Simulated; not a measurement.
# The vacancy V_Zn in ZnO (P6_3mc) at charge −1

One charge state (−1) of a vacancy in ZnO (P6_3mc), run in a cell of 72 host atoms with 1 Zn taken out.

Program: an electronic-structure code. Level of theory: plane-wave PAW DFT, r2SCAN; relaxation and single points of a defect supercell at fixed charge in a uniform background. Results are calculated unless marked as measured.

## 1. The structure

The cell holds 71 atoms: 35 Zn and 36 O. Cell: a = 9.414 Å, b = 9.414 Å, c = 10.112 Å, α = 90.0°, β = 90.0°, γ = 120.0°. It derives from ZnO (space group P6_3mc). Nearest the centre at fractional (0.444, 0.556, 0.500): O11 at 1.91 Å, O42 at 1.91 Å, O35 at 1.91 Å, O39 at 1.92 Å, Zn44 at 3.11 Å, Zn13 at 3.11 Å, Zn37 at 3.11 Å, Zn9 at 3.11 Å. The cell carries charge −1.

Coordinates:

```xyz
71
Lattice="9.4135 0.0000 0.0000 -4.7068 8.1524 0.0000 0.0000 0.0000 10.1117" Properties=species:S:1:pos:R:3 pbc="T T T"
Zn    1.5689    0.9058    2.5300
Zn    0.0000    1.8116    0.0021
O     1.5689    0.9058    4.4486
O     0.0000    1.8116    1.9207
Zn    1.5689    0.9058    7.5859
Zn    0.0000    1.8116    5.0580
O     1.5689    0.9058    9.5044
O     0.0000    1.8116    6.9765
Zn    0.0000    3.6233    2.5300
Zn   -1.5689    4.5291    0.0021
O     0.0000    3.6233    4.4486
O    -1.5689    4.5291    1.9207
Zn    0.0000    3.6233    7.5859
Zn   -1.5689    4.5291    5.0580
O     0.0000    3.6233    9.5044
O    -1.5689    4.5291    6.9765
Zn   -1.5689    6.3407    2.5300
Zn   -3.1378    7.2466    0.0021
O    -1.5689    6.3407    4.4486
O    -3.1378    7.2466    1.9207
Zn   -1.5689    6.3407    7.5859
Zn   -3.1378    7.2466    5.0580
O    -1.5689    6.3407    9.5044
O    -3.1378    7.2466    6.9765
Zn    4.7068    0.9058    2.5300
Zn    3.1378    1.8116    0.0021
O     4.7068    0.9058    4.4486
O     3.1378    1.8116    1.9207
Zn    4.7068    0.9058    7.5859
Zn    3.1378    1.8116    5.0580
O     4.7068    0.9058    9.5044
O     3.1378    1.8116    6.9765
Zn    3.1378    3.6233    2.5300
Zn    1.5689    4.5291    0.0021
O     3.1378    3.6233    4.4486
O     1.5689    4.5291    1.9207
Zn    3.1378    3.6233    7.5859
O     3.1378    3.6233    9.5044
O     1.5689    4.5291    6.9765
Zn    1.5689    6.3407    2.5300
Zn    0.0000    7.2466    0.0021
O     1.5689    6.3407    4.4486
O     0.0000    7.2466    1.9207
Zn    1.5689    6.3407    7.5859
Zn    0.0000    7.2466    5.0580
O     1.5689    6.3407    9.5044
O     0.0000    7.2466    6.9765
Zn    7.8446    0.9058    2.5300
Zn    6.2757    1.8116    0.0021
O     7.8446    0.9058    4.4486
O     6.2757    1.8116    1.9207
Zn    7.8446    0.9058    7.5859
Zn    6.2757    1.8116    5.0580
O     7.8446    0.9058    9.5044
O     6.2757    1.8116    6.9765
Zn    6.2757    3.6233    2.5300
Zn    4.7068    4.5291    0.0021
O     6.2757    3.6233    4.4486
O     4.7068    4.5291    1.9207
Zn    6.2757    3.6233    7.5859
Zn    4.7068    4.5291    5.0580
O     6.2757    3.6233    9.5044
O     4.7068    4.5291    6.9765
Zn    4.7068    6.3407    2.5300
Zn    3.1378    7.2466    0.0021
O     4.7068    6.3407    4.4486
O     3.1378    7.2466    1.9207
Zn    4.7068    6.3407    7.5859
Zn    3.1378    7.2466    5.0580
O     4.7068    6.3407    9.5044
O     3.1378    7.2466    6.9765
```

The host's dielectric constants go in as inputs: (5.30, 5.30, 5.34) for the electrons alone, (10.07, 10.07, 10.93) with the ions, from a response run on this crystal (DFPT, PBEsol) at that run's own cell.

The relaxed host is scaled by −3.0 % along all axes; the dielectric constants are those of the unstrained host.

The cell's shortest repeat is 9.4 Å.

The run is spin-polarised, with the moment locked to 1 μB.

## 2. Relaxation, r2SCAN

Random displacements of about 0.05 Å break the site symmetry at the start, so that the relaxation can reach a distorted minimum if there is one. Forces are taken at one point at (¼, ¼, ¼). The cell holds 1 electron more than the neutral one, with a uniform background that keeps it neutral on the whole. The electron count is odd, so at least one spin is unpaired; this run locks the moment at 1 μB.

Input file qm1_M1.relax/input.yaml:

```yaml
crystal:
  lattice:
    - [3.13784863, 0.0, 0.0]
    - [-1.56892431, 2.71745663, 0.0]
    - [0.0, 0.0, 5.05584225]
  atoms:
    - { symbol: Zn, position: [0.66666667, 0.33333333, 0.50041752] }
    - { symbol: Zn, position: [0.33333333, 0.66666667, 0.00041752] }
    - { symbol: O, position: [0.66666667, 0.33333333, 0.87989248] }
    - { symbol: O, position: [0.33333333, 0.66666667, 0.37989248] }
  supercell: [3, 3, 2]
  defects: [{ vacancy: 37 }]
total_charge: -1
basis:
  ecutwfc: 500
  xc_grid: 2
hamiltonian:
  xc: r2scan
  pseudopotentials: { kind: paw, paw: { folder: soft_1 } }
kpoints:
  mp_grid: { grid: [1, 1, 1], shift: [0.25, 0.25, 0.25] }
magnetization:
  spin_polarized: true
  initial_magnetization: 1
  spin_locking: { lock_magnetization: hard }
scf:
  occupations: { method: fixed }
  max_iter: 100
output:
  forces: true
  charged_corrections: { epsilon: [5.3, 5.3, 5.34], static_epsilon: [10.07, 10.07, 10.93] }
relax:
  f_tol: 0.02
  max_steps: 80
  random_displacement: { amplitude: 0.05, seed: 399 }
checkpoint:
  write: "../qm1_M1.relax.run"
  compress: false
  write_wavefunctions: true
  write_every: 100000
```

Command:

```bash
dft run input.yaml --threads 4 --pin off --max-ram 15073MiB --backend cpu --events-out ev --progress --plain --runs-dir out
```

Numbers of over 12 decimals in the logs are rounded to 6 here.

The program printed:

```text
[... repeated set-up lines and file paths are left out, and long positions are rounded to six places ...]
Warning: This run holds its total moment fixed (magnetization.spin_locking.lock_magnetization: hard) and mixes its density by anderson or broyden (scf.mixing.algorithm, typed or taken by auto). [...]
Engine: dft, aarch64-unknown-linux-gnu
Pseudopotentials: kind: paw
Pseudopotential: Zn, paw, valence charge 12, recommended cutoff 500 eV (meta_gga), soft_1/Zn.paw
Pseudopotential: O, paw, valence charge 6, recommended cutoff 500 eV (meta_gga), soft_1/O.paw
Functional definition: r2SCAN
  parameter k0 = 0.174
  parameter k1 = 0.065
  parameter a1 = 4.9479
  exchange = r2scan_x(k0 = k0, k1 = k1, a1 = a1)
  correlation = r2scan_c
Crystal: 71 atoms, lattice volume = 775.998 Å³
Basis set: ecut = 500 eV, 19669 PW (Γ), exchange–correlation on 144×144×150 points (8 copies of the dense FFT grid, shifted against one another)
Bands: 390, of which v1, the nominal top of the filled ones, is band 319 counted from 1 (318 counted from 0)
Symmetry: 1 space group operations
k-points: 1
Non-local potential: Zn, projectors of the file, l = 0: 2, l = 1: 2, l = 2: 3, l = 3: 1
Non-local potential: O, projectors of the file, l = 0: 2, l = 1: 2, l = 2: 1
PAW form: soft (Blöchl's): semilocal exchange-correlation on the pseudo side does not see the compensation charge
PAW frozen core: Zn, regenerated for the run's functional (the file was generated under x = pbe(κ = 0.804, μ = 0.219515), c = pbe(β = 0.066725))
PAW frozen core: O, regenerated for the run's functional (the file was generated under x = pbe(κ = 0.804, μ = 0.219515), c = pbe(β = 0.066725))
PAW one-centre angular grid: Zn, 590 points (default); XC on 160 Gauss nodes
PAW one-centre angular grid: O, 302 points (default); XC on 160 Gauss nodes
Initial density: superposition of atomic densities (chi_scale 0.1, normalization cell, long waves kept (reshape's long-wave potential 0.37 eV rms))
Starting moments: Σ|m| = 1 μB on 71 of 71 sites
Initial wavefunctions: pseudopotential atomic-orbital guess
Functional: x = r2scan, c = r2scan; τ floored in thin density (d = 2e-4 eV/Å³)
SCF iter   1: F=—  HF=-136887.030791 eV  |F-HF|=—  |Δ(HF+E_count)|=         —  Δρ=6.23e-2 (↑5.98e-2 ↓6.23e-2)  dr2=6.10e1  dr2_τ=5.65e-1  dr2_m=2.09e-1  M=1.000 μB ∫|m|=1.079 μB  β_m=1.20  ethr=3.10e-3  ⟨swp⟩=5.0  Hψ=2854  notcnv=0  defer=138
preconditioner: auto → Resta (q_TF=auto, 2.640 Å⁻¹)  ε∞=5.8  [insulator: Δε(μ)=0.068 eV  Ē_g=15.381 eV  n_scr=236 (ndim 8)  ℏωp=33.6 eV  f_vac=0.005  ε∞_Penn≈5.8]
spin=Collinear: Resta preconditioning applied to the charge; magnetization (m = ρ↑ − ρ↓) channel mixes plain (no charge-response kernel on spin).
SCF iter   2: F=—  HF=-136874.911419 eV  |F-HF|=—  |Δ(HF+E_count)|=    1.21e1  Δρ=3.27e-2 (↑3.27e-2 ↓3.20e-2)  dr2=1.97e1  dr2_τ=8.17e-2  dr2_m=7.47e-3  M=1.000 μB ∫|m|=1.184 μB  β_m=1.20  ethr=3.10e-3  ⟨swp⟩=2.0  Hψ=1423  notcnv=0  defer=137  κ⁻¹=1.0e0(r=1)
SCF iter   3: F=—  HF=-136873.468127 eV  |F-HF|=—  |Δ(HF+E_count)|=    1.44e0  Δρ=9.95e-3 (↑9.40e-3 ↓9.95e-3)  dr2=2.62e0  dr2_τ=1.82e-2  dr2_m=1.46e-2  M=1.000 μB ∫|m|=1.217 μB  β_m=1.20  ethr=3.10e-3  ⟨swp⟩=2.0  Hψ=1213  notcnv=0  defer=138  κ⁻¹=2.8e-2(r=2)
SCF iter   4: F=—  HF=-136873.113825 eV  |F-HF|=—  |Δ(HF+E_count)|=   3.54e-1  Δρ=7.97e-3 (↑5.37e-3 ↓7.97e-3)  dr2=9.94e-1  dr2_τ=1.58e-2  dr2_m=6.99e-2  M=1.000 μB ∫|m|=1.220 μB  β_m=1.20  ethr=4.12e-4  ⟨swp⟩=2.0  Hψ=1326  notcnv=0  defer=139  κ⁻¹=2.0e-2(r=3)
SCF iter   5: F=—  HF=-136873.211040 eV  |F-HF|=—  |Δ(HF+E_count)|=   9.72e-2  Δρ=5.64e-3 (↑4.41e-3 ↓5.64e-3)  dr2=5.57e-1  dr2_τ=7.26e-3  dr2_m=2.40e-2  M=1.000 μB ∫|m|=1.218 μB  β_m=1.20  ethr=1.56e-4  ⟨swp⟩=2.0  Hψ=1226  notcnv=0  defer=139  κ⁻¹=1.2e-2(r=4)
SCF iter   6: F=—  HF=-136873.344230 eV  |F-HF|=—  |Δ(HF+E_count)|=   1.33e-1  Δρ=4.79e-3 (↑3.33e-3 ↓4.79e-3)  dr2=2.80e-1  dr2_τ=5.21e-3  dr2_m=2.64e-2  M=1.000 μB ∫|m|=1.218 μB  β_m=1.20  ethr=8.75e-5  ⟨swp⟩=2.0  Hψ=1226  notcnv=0  defer=139  κ⁻¹=5.2e-3(r=5)
SCF iter   7: F=—  HF=-136873.470560 eV  |F-HF|=—  |Δ(HF+E_count)|=   1.26e-1  Δρ=3.05e-3 (↑2.55e-3 ↓3.05e-3)  dr2=1.21e-1  dr2_τ=1.30e-3  dr2_m=4.54e-3  M=1.000 μB ∫|m|=1.218 μB  β_m=1.20  ethr=4.39e-5  ⟨swp⟩=2.0  Hψ=1326  notcnv=0  defer=139  κ⁻¹=8.9e-4(r=6)
SCF iter   8: F=—  HF=-136873.498286 eV  |F-HF|=—  |Δ(HF+E_count)|=   2.77e-2  Δρ=2.11e-3 (↑1.58e-3 ↓2.11e-3)  dr2=5.19e-2  dr2_τ=7.72e-4  dr2_m=4.24e-3  M=1.000 μB ∫|m|=1.220 μB  β_m=1.20  ethr=1.91e-5  ⟨swp⟩=2.0  Hψ=1227  notcnv=0  defer=139  κ⁻¹=8.2e-4(r=7)
SCF iter   9: F=—  HF=-136873.499576 eV  |F-HF|=—  |Δ(HF+E_count)|=   1.29e-3  Δρ=2.31e-3 (↑6.25e-4 ↓2.31e-3)  dr2=5.80e-2  dr2_τ=1.02e-3  dr2_m=8.64e-3  M=1.000 μB ∫|m|=1.222 μB  β_m=1.20  ethr=8.15e-6  ⟨swp⟩=2.0  Hψ=1227  notcnv=0  defer=139  κ⁻¹=2.4e-4(r=8)
SCF iter  10: F=—  HF=-136873.493451 eV  |F-HF|=—  |Δ(HF+E_count)|=   6.12e-3  Δρ=9.78e-4 (↑3.95e-4 ↓9.78e-4)  dr2=1.11e-2  dr2_τ=1.77e-4  dr2_m=1.40e-3  M=1.000 μB ∫|m|=1.220 μB  β_m=1.20  ethr=8.15e-6  ⟨swp⟩=2.0  Hψ=953  notcnv=0  defer=139  κ⁻¹=1.2e-4(r=8)
SCF iter  11: F=—  HF=-136873.492311 eV  |F-HF|=—  |Δ(HF+E_count)|=   1.14e-3  Δρ=6.74e-4 (↑2.95e-4 ↓6.74e-4)  dr2=4.97e-3  dr2_τ=8.92e-5  dr2_m=6.61e-4  M=1.000 μB ∫|m|=1.220 μB  β_m=1.20  ethr=1.74e-6  ⟨swp⟩=2.0  Hψ=1221  notcnv=0  defer=132  κ⁻¹=5.8e-4(r=8)
SCF iter  12: F=—  HF=-136873.492200 eV  |F-HF|=—  |Δ(HF+E_count)|=   1.11e-4  Δρ=4.35e-4 (↑2.07e-4 ↓4.35e-4)  dr2=2.00e-3  dr2_τ=3.53e-5  dr2_m=2.57e-4  M=1.000 μB ∫|m|=1.220 μB  β_m=1.20  ethr=7.80e-7  ⟨swp⟩=2.0  Hψ=1287  notcnv=0  defer=130  κ⁻¹=3.9e-4(r=8)
SCF iter  13: F=—  HF=-136873.493239 eV  |F-HF|=—  |Δ(HF+E_count)|=   1.04e-3  Δρ=1.95e-4 (↑1.76e-4 ↓1.95e-4)  dr2=3.31e-4  dr2_τ=3.71e-6  dr2_m=8.64e-6  M=1.000 μB ∫|m|=1.219 μB  β_m=1.20  ethr=3.14e-7  ⟨swp⟩=2.0  Hψ=1116  notcnv=0  defer=132  κ⁻¹=8.9e-5(r=8)
SCF iter  14: F=—  HF=-136873.494169 eV  |F-HF|=—  |Δ(HF+E_count)|=   9.31e-4  Δρ=1.60e-4 (↑1.23e-4 ↓1.60e-4)  dr2=2.74e-4  dr2_τ=3.69e-6  dr2_m=1.86e-5  M=1.000 μB ∫|m|=1.219 μB  β_m=1.20  ethr=5.20e-8  ⟨swp⟩=2.0  Hψ=1217  notcnv=0  defer=139  κ⁻¹=1.7e-4(r=8)
SCF iter  15: F=—  HF=-136873.494720 eV  |F-HF|=—  |Δ(HF+E_count)|=   5.51e-4  Δρ=7.65e-5 (↑5.54e-5 ↓7.65e-5)  dr2=8.46e-5  dr2_τ=1.03e-6  dr2_m=5.18e-6  M=1.000 μB ∫|m|=1.219 μB  β_m=1.20  ethr=4.31e-8  ⟨swp⟩=2.0  Hψ=1220  notcnv=0  defer=139  κ⁻¹=8.4e-5(r=8)
[...]
SCF iter   8: F=—  HF=-136875.315361 eV  |F-HF|=—  |Δ(HF+E_count)|=   2.61e-6  Δρ=2.00e-5 (↑1.06e-5 ↓2.00e-5)  dr2=5.61e-6  dr2_τ=9.89e-8  dr2_m=5.67e-7  M=1.000 μB ∫|m|=1.224 μB  β_m=1.20  ethr=1.74e-9  ⟨swp⟩=2.0  Hψ=1223  notcnv=0  defer=130  κ⁻¹=6.4e-5(r=7)
SCF iter   9: F=—  HF=-136875.315361 eV  |F-HF|=—  |Δ(HF+E_count)|=   7.46e-7  Δρ=1.48e-5 (↑6.57e-6 ↓1.48e-5)  dr2=3.03e-6  dr2_τ=5.02e-8  dr2_m=3.29e-7  M=1.000 μB ∫|m|=1.224 μB  β_m=1.20  ethr=8.81e-10  ⟨swp⟩=2.0  Hψ=1223  notcnv=0  defer=130  κ⁻¹=4.8e-5(r=8)
SCF iter  10: F=—  HF=-136875.315361 eV  |F-HF|=—  |Δ(HF+E_count)|=   9.82e-8  Δρ=3.25e-6 (↑3.02e-6 ↓3.25e-6)  dr2=1.61e-7  dr2_τ=3.41e-9  dr2_m=1.10e-8  M=1.000 μB ∫|m|=1.224 μB  β_m=1.20  ethr=4.76e-10  ⟨swp⟩=2.0  Hψ=1223  notcnv=0  defer=130  κ⁻¹=8.0e-5(r=8)
SCF iter  11: F=—  HF=-136875.315362 eV  |F-HF|=—  |Δ(HF+E_count)|=   6.42e-8  Δρ=2.80e-6 (↑1.99e-6 ↓2.80e-6)  dr2=6.31e-8  dr2_τ=1.03e-9  dr2_m=3.71e-9  M=1.000 μB ∫|m|=1.224 μB  β_m=1.20  ethr=1.57e-11  ⟨swp⟩=3.0  Hψ=1998  notcnv=0  κ⁻¹=3.2e-5(r=8)
SCF iter  12: F=—  HF=-136875.315362 eV  |F-HF|=—  |Δ(HF+E_count)|=   7.41e-8  Δρ=1.84e-6 (↑1.21e-6 ↓1.84e-6)  dr2=3.12e-8  dr2_τ=4.37e-10  dr2_m=1.99e-9  M=1.000 μB ∫|m|=1.224 μB  β_m=1.20  ethr=9.91e-12  ⟨swp⟩=3.0  Hψ=1998  notcnv=0  κ⁻¹=3.4e-5(r=8)
SCF iter  13: F=-136875.315362 eV  HF=-136875.315362 eV  |F-HF|=6.40e-10  |Δ(HF+E_count)|=   3.34e-8  Δρ=5.75e-7 (↑4.25e-7 ↓5.75e-7)  dr2=6.04e-9  dr2_τ=6.76e-11  dr2_m=2.60e-10  M=1.000 μB ∫|m|=1.224 μB  ethr=4.90e-12  ⟨swp⟩=3.0  Hψ=1998  notcnv=0
SCF 6 converged in 13 iterations: F = -136875.315362 eV  dr2 = 6.04e-9
relax step   6: F+E_penalty+E_count = -136875.31536162 eV  Δ(F+E_penalty+E_count) = -5.734e-4 eV  max|allowed force component| = 1.828e-2 eV/Å  Δτ_max = 0.0123 Å  (13 SCF iters, accepted)
NSCF: frozen V_eff on 1 k-points
the band table was solved once a step of the walk had ended and its energy, with any forces and stress, was formed, with the checks that follow a solve (3066 applications of the Hamiltonian). They found nothing against the state; [...]
iter 1 solved again at ethr=1.00e-12 eV; its pass at ethr=3.10e-3 eV (dr2=5.98e-9 eV) is discarded
SCF iter   1: F=—  HF=-136875.315362 eV  |F-HF|=—  |Δ(HF+E_count)|=         —  Δρ=5.75e-7 (↑4.25e-7 ↓5.75e-7)  dr2=6.04e-9  dr2_τ=6.76e-11  dr2_m=2.60e-10  M=1.000 μB ∫|m|=1.224 μB  β_m=1.20  ethr=1.00e-12  ⟨swp⟩=2.0  Hψ=2805  notcnv=0
SCF iter   2: F=-136875.315362 eV  HF=-136875.315362 eV  |F-HF|=1.75e-10  |Δ(HF+E_count)|=  5.53e-10  Δρ=3.48e-7 (↑3.37e-7 ↓3.48e-7)  dr2=3.53e-9  dr2_τ=2.16e-11  dr2_m=9.48e-12  M=1.000 μB ∫|m|=1.224 μB  ethr=1.00e-12  ⟨swp⟩=2.0  Hψ=1361  notcnv=0
SCF 7 converged in 2 iterations: F = -136875.315362 eV  dr2 = 3.53e-9
NSCF: frozen V_eff on 1 k-points
the band table was solved once a step of the walk had ended and its energy, with any forces and stress, was formed, with the checks that follow a solve (2234 applications of the Hamiltonian). They found nothing against the state; [...]
SCF converged after 2 iterations
Stability not checked: this state was not tested for a lower state beside it, because the mixer in use, unlike msr1, does not test its closes by its own steps (another_mixer; see scf.mixing.algorithm and scf.lower_state_search)
Magnetization: 1.0000 μB (319.0000 up, 318.0000 down)
Absolute magnetization: 1.2286 μB (∫|ρ↑−ρ↓|, with the PAW one-centre terms)
Spin contamination: 0.0032 ħ² per cell (⟨S²⟩ above its minimum at these occupations)
Per-site moments (μB) at R_I (Å): [(0.00132372, 0.790471), (0.000731971, 0.785430), (0.011128, 0.786180), [... 68 left out ...]
Free energy (F): -136875.315362 eV
Harris-Foulkes:  -136875.315362 eV  (|F-HF|=1.75e-10)
Internal energy: -136875.315362 eV  (E = F + TS)
E sigma→0 (E₀):  -136875.315362 eV
Fermi energy:    7.955264 (↑ 7.878966, ↓ 7.955264) eV
--- Per-component energies (eV) ---
  E_band       = 1330.757683
  E_kinetic    = 11308.577181
  E_local      = -76811.533423  (includes V_loc(G=0)·N_el)
  E_nonlocal   = 31000.510606
  E_hartree    = 29022.711073
  E_xc         = -5016.566667
  E_vxc        = -5492.688671  (∫ρ·V_xc dr)
  E_paw        = -73100.279524  (= ΣΔE_a)
  E_vpaw       = -17042.533574  (= ΣTr[D̂ρ^β])
  E_aug_tail   = 0.011362  (compensation charges beyond the density's cutoff)
  E_vtau       = 322.992627  (kinetic-family band-sum trace: ∫τ·v_τ [+ j·A + Jᵃ·Aᵃ] dr)
  E_ewald      = -53271.204500
  E_core_change = -7.541471  (= ΣΔE_core)
  E_smearing   = -0.000000  (= −TS)
  E_closure    = -0.000000  (closes the sum)
  E_deformation_potential = -15.177935  (in the stress; not in F)
  Σ components = -136875.315362   (vs F -136875.315362, Δ=0.00e0)
--- Forces (eV/Å), atoms counted from 1 ---
  atom   1  Zn    -0.00682755    -0.00125772    -0.00226222
  atom   2  Zn    -0.01734535     0.00371439    -0.00705274
  [... 6 atoms left out ...]
  atom   9  Zn     0.00135770     0.00451451     0.00604777
  [... 1 atom left out ...]
  atom  11  O     -0.00481825     0.00073072     0.00477942
  [... 1 atom left out ...]
  atom  13  Zn     0.00362668     0.01119291    -0.00969021
  [... 19 atoms left out ...]
  atom  33  Zn     0.00285962    -0.00004062    -0.00305228
  [... 1 atom left out ...]
  atom  35  O     -0.00438330     0.00002311     0.00345459
  [... 1 atom left out ...]
  atom  37  Zn    -0.00544254     0.00027581     0.00115873
  [... 1 atom left out ...]
  atom  39  O      0.00777665    -0.00582899    -0.00654128
  atom  40  Zn     0.00311518    -0.00320971    -0.00093908
  [... 1 atom left out ...]
  atom  42  O     -0.00088908     0.00128946     0.00467977
  [... 1 atom left out ...]
  atom  44  Zn    -0.00882056    -0.00340710    -0.00546807
  [... 27 atoms left out ...]
  max |Σ_I F_I| component: 2.34e-2 eV/Å
--- Charged-cell corrections in eV (Makov–Payne, q = -1.000 e, ε = [10.070, 10.070, 10.930]) ---
  F (periodic)     = -136875.315362  (uncorrected; the corrections below are reported, never added to it)
  E_corr1          = +0.215785  (monopole, q²α_M/2ε̄L, of the cell on which ε is isotropic)
  F Makov-Payne    = -136875.099577  (F + E_corr1; no measured alignment; for a localised charge, not one spread in a band: unchecked)
  no potential alignment in this run, which stands beside a crystal: run the host's input off dft write-host-input, and read the two finished runs by dft place-levels (neither reads a slab, a wire or a sheet, whose cell leaves a vacuum)
--- Band table (eV) ---
  k-point 0 ↑: bands = ["-11.7563", "-11.6404", "-11.5601", "-11.5291", [... 382 left out ...] "19.1739", "19.2690", "19.2962", "19.4599"]
  k-point 0 ↓: bands = ["-11.7395", "-11.6193", "-11.5384", "-11.5104", [... 382 left out ...] "19.1840", "19.2730", "19.2992", "19.4648"]
--- Relaxed structure (6 steps of the walk, 6 accepted, 0 SCFs on fresh bases) ---
  F+E_penalty+E_count = -136875.31536162 eV   max|allowed force component| = 1.828e-2 eV/Å
  atoms:
    - { symbol: Zn, position: [0.221793, 0.112182, 0.251218] }
    - { symbol: Zn, position: [0.111373, 0.225637, 0.000962] }
    [... 6 atoms left out ...]
    - { symbol: Zn, position: [0.230388, 0.448997, 0.257121] }
    [... 1 atom left out ...]
    - { symbol: O, position: [0.222776, 0.445326, 0.441079] }
    [... 1 atom left out ...]
    - { symbol: Zn, position: [0.228519, 0.446803, 0.738246] }
    [... 19 atoms left out ...]
    - { symbol: Zn, position: [0.550029, 0.448767, 0.257215] }
    [... 1 atom left out ...]
    - { symbol: O, position: [0.554796, 0.443947, 0.441427] }
    [... 1 atom left out ...]
    - { symbol: Zn, position: [0.553199, 0.446148, 0.740041] }
    [... 1 atom left out ...]
    - { symbol: O, position: [0.445261, 0.554443, 0.685137] }
    - { symbol: Zn, position: [0.550035, 0.768470, 0.257122] }
    [... 1 atom left out ...]
    - { symbol: O, position: [0.553933, 0.776720, 0.441070] }
    [... 1 atom left out ...]
    - { symbol: Zn, position: [0.552738, 0.771038, 0.738526] }
    [... 27 atoms left out ...]
```

Elapsed: 8.3 min, on 4 threads of Arm Neoverse V2, shared host; peak memory 4.6 GiB.

Relaxation path:

| step | energy less that of the first step (eV) | largest force component (eV/Å) |
| --- | --- | --- |
| 1 | 0.0000 | 1.8110 |
| 2 | -1.0642 | 1.1860 |
| 3 | -1.8150 | 0.0812 |
| 4 | -1.8189 | 0.0321 |
| 5 | -1.8200 | 0.0209 |
| 6 | -1.8206 | 0.0183 |

The atoms that moved most (Å, from the sites as typed, ahead of the random displacement, the mean shift of all atoms taken out):

| atom | dx | dy | dz | length |
| --- | --- | --- | --- | --- |
| Zn13 | 0.053 | 0.021 | -0.128 | 0.141 |
| Zn44 | 0.010 | -0.053 | -0.126 | 0.137 |
| Zn34 | -0.003 | 0.002 | -0.136 | 0.137 |
| O36 | 0.004 | -0.003 | -0.129 | 0.129 |
| Zn37 | -0.025 | 0.016 | -0.110 | 0.114 |
| Zn33 | -0.068 | 0.037 | 0.063 | 0.100 |
| Zn40 | -0.003 | -0.074 | 0.062 | 0.097 |
| Zn9 | 0.060 | 0.039 | 0.062 | 0.095 |

The largest force component ends at 0.0183 eV/Å, within the tolerance of 0.02 eV/Å. The energy fell by 1.82 eV, counted from the randomly displaced start.

The atoms nearest to the centre after the run:

| atom | distance (Å) |
| --- | --- |
| O39 | 1.870 |
| O42 | 1.900 |
| O11 | 1.903 |
| O35 | 1.905 |
| Zn13 | 2.982 |
| Zn44 | 2.982 |
| Zn33 | 3.006 |
| Zn37 | 3.007 |
| Zn40 | 3.009 |
| Zn9 | 3.014 |

(Part 1 of 2 ends here.)

[Logs are printed without paths, hosts, clocks, repeated set-up lines and the standing remarks that a program may print on its own settings, such as how far it seeks lower states.]

[Hosts, paths, dates, database ids (printed as entryN), source tags and the programs' standing remarks are cut or masked in the printed files.]

[A defect's name tells the site on which it was built; relaxed atoms can leave that site.]

[For some hosts the program warned that the k-mesh of the response run may be too coarse for force constants and the static dielectric constant; such warnings are not shown here.]
